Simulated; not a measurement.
All by the program, LDA, independent particles, without spin-orbit coupling, without spin polarisation; meshes and broadenings differ.

Order these by Drude plasma energy along the first axis, lowest first.
A. In (I4/mmm), 26.1 Å³ an atom
B. Zr (P6_3/mmc), 23.3 Å³ an atom
C. Lu (P6_3/mmc), 29.5 Å³ an atom
D. W2C (P-3m1), 12.7 Å³ an atom

C (3.43 eV), B (3.96 eV), D (6.36 eV), A (10.21 eV).

For reference: Lu, a metal, with a Drude term, main peak of the conductivity above 1 eV at 1.96 eV; In, a metal, with a Drude term, main peak of the conductivity above 1 eV at 1.56 eV; W2C, a metal, with a Drude term, main peak of the conductivity above 1 eV at 4.37 eV; Zr, a metal, with a Drude term, main peak of the conductivity above 1 eV at 1.90 eV.

Wall times in the study that this comes from, which may hold more runs than are used here (cutoff 420 eV), on shared hosts:

| run | level | formula | atoms | k-mesh | dense mesh | hardware | wall time |
| --- | --- | --- | --- | --- | --- | --- | --- |
| SCF and bands | PBE | Lu | 2 | 7×7×4 | – | 4 threads of Intel Xeon Platinum 8488C (Sapphire Rapids) | 1.1 s |
| SCF and optical response | LDA | Lu | 2 | 10×10×6 | 12×12×6 | 4 threads of Intel Xeon Platinum 8488C (Sapphire Rapids) | 41 s |
| SCF and bands | LDA | In | 1 | 10×10×10 | – | 4 threads of Intel Xeon at 2.50GHz (Skylake/Cascade Lake) | 2.2 s |
| SCF and optical response | LDA | In | 1 | 14×14×14 | 18×18×18 | 4 threads of Intel Xeon at 2.50GHz (Skylake/Cascade Lake) | 37 s |
| SCF and bands | PBE | W2C | 3 | 8×8×5 | – | 4 threads of Intel Xeon Platinum 8488C (Sapphire Rapids) | 2 s |
| SCF and optical response | LDA | W2C | 3 | 11×11×6 | 15×15×7 | 4 threads of Intel Xeon Platinum 8488C (Sapphire Rapids) | 58 s |
| SCF and bands | PBE | Zr | 2 | 8×8×5 | – | 4 threads of Arm Neoverse V1 | 0.99 s |
| SCF and optical response | LDA | Zr | 2 | 10×10×6 | 12×12×7 | 4 threads of Arm Neoverse V1 | 26 s |
